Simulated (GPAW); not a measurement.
PdSeO3 (C2/m), Se K edge of atom 3, with 2 O at 1.69 Å and 1 O at 1.80 Å (distorted pyramidal, site symmetry m). Method: GPAW, LDA, full core hole (charged cell), 10-atom cell with 4.9 Å between holes, 4×4×3 k points, dipole transitions, Gaussian full width 2.33 eV up to 4 eV, rising linearly to 3.5 eV at 25 eV.

```xyz
10
Lattice="3.4752 -3.5163 0.0000 3.4752 3.5163 0.0000 -3.3372 0.0000 6.2064" Properties=species:S:1:pos:R:3 pbc="T T T"
Pd    1.7376    1.7582    0.0000
Pd    1.7376   -1.7582    0.0000
Se    3.4512    0.0000    2.1901
Se    0.1620    0.0000    4.0163
O    -0.7458   -1.3662    4.4285
O     1.3446    0.0000    5.3716
O    -0.7458    1.3662    4.4285
O     2.2686    0.0000    0.8349
O     4.3590    1.3662    1.7779
O     4.3590   -1.3662    1.7779
```

Energy from the lowest empty level; a common scale on which the isotropic spectrum has a mean of 1 over the first 20 eV.

```
E (eV)  curve 1  curve 2  curve 3
  -2.0     0.02     0.04     0.02
  -1.0     0.20     0.32     0.18
   0.0     0.82     1.26     0.80
   1.0     1.96     2.77     1.91
   2.0     3.00     3.50     3.40
   3.0     2.65     2.44     3.83
   4.0     1.23     1.01     2.00
   5.0     0.42     0.41     0.58
   6.0     0.27     0.22     0.22
   7.0     0.29     0.19     0.17
   8.0     0.39     0.37     0.21
   9.0     0.54     0.77     0.40
  10.0     0.66     1.09     0.82
  11.0     0.69     1.13     1.35
  12.0     0.67     0.99     1.51
  13.0     0.61     0.81     1.22
  14.0     0.53     0.62     0.86
  15.0     0.48     0.48     0.69
  16.0     0.49     0.43     0.65
  17.0     0.53     0.44     0.65
  18.0     0.59     0.48     0.66
  19.0     0.65     0.56     0.69
  20.0     0.67     0.65     0.71
  21.0     0.63     0.68     0.69
  22.0     0.57     0.65     0.66
  23.0     0.48     0.62     0.63
  24.0     0.42     0.58     0.58
  25.0     0.39     0.52     0.52
  26.0     0.39     0.47     0.47
  27.0     0.42     0.44     0.44
  28.0     0.46     0.45     0.42
  29.0     0.51     0.48     0.40
  30.0     0.54     0.53     0.38
  31.0     0.56     0.58     0.36
  32.0     0.60     0.59     0.36
```

**Question.** The curves are for the electric vector along different Cartesian axes of the cell as given, averaged over the symmetry-equivalent atoms. Which is which?

Curve 1: along z, main maxima 2.4 eV (3.08), 10.8 eV (0.69) and 19.8 eV (0.67). Curve 2: along x, main maxima 2.0 eV (3.50), 10.6 eV (1.15) and 20.8 eV (0.68). Curve 3: along y, main maxima 2.6 eV (3.96) and 11.8 eV (1.52). A K edge sees empty p states on the absorber. Each direction probes the empty orbitals that point along it. The script folds with a Gaussian, whereas the core hole's own line is a Lorentzian, so the onset is too steep and the first peak too high. The holes are only 4.9 Å apart, so the shape is probably not converged with cell size; no larger cell was run here.

Measured cost of the runs behind these results (GPAW, LDA, PdSeO3, 10 atoms, cutoff 500 eV), all on 4 MPI ranks of AMD EPYC 7R43 (Zen 3), shared host:

| run | k-mesh | spectrum's k-mesh | empty bands | core hole | wall time |
| --- | --- | --- | --- | --- | --- |
| SCF | 5×5×4 | – | – | – | 60 s |
| core-level spectrum | 4×4×3 | 4×4×3 | 103 | FCH | 77 s |

[Banner, clock and machine lines of the logs are left out without a mark of their own.]

[Logs are printed without paths, hosts, clocks, repeated set-up lines and the standing remarks that a program may print on its own settings, such as how far it seeks lower states.]

[Hosts, paths, dates, database ids (printed as entryN), source tags and the programs' standing remarks are cut or masked in the printed files.]

[Lists of maxima count a maximum above −3 eV only where it reaches 4 % of the highest in the window and stands out from its surroundings by 2 % of it (1.5 % where it reaches 55 %); shoulders and weaker maxima are passed over, and of the rest the first, up to two pre-edge ones and the few strongest are named.]
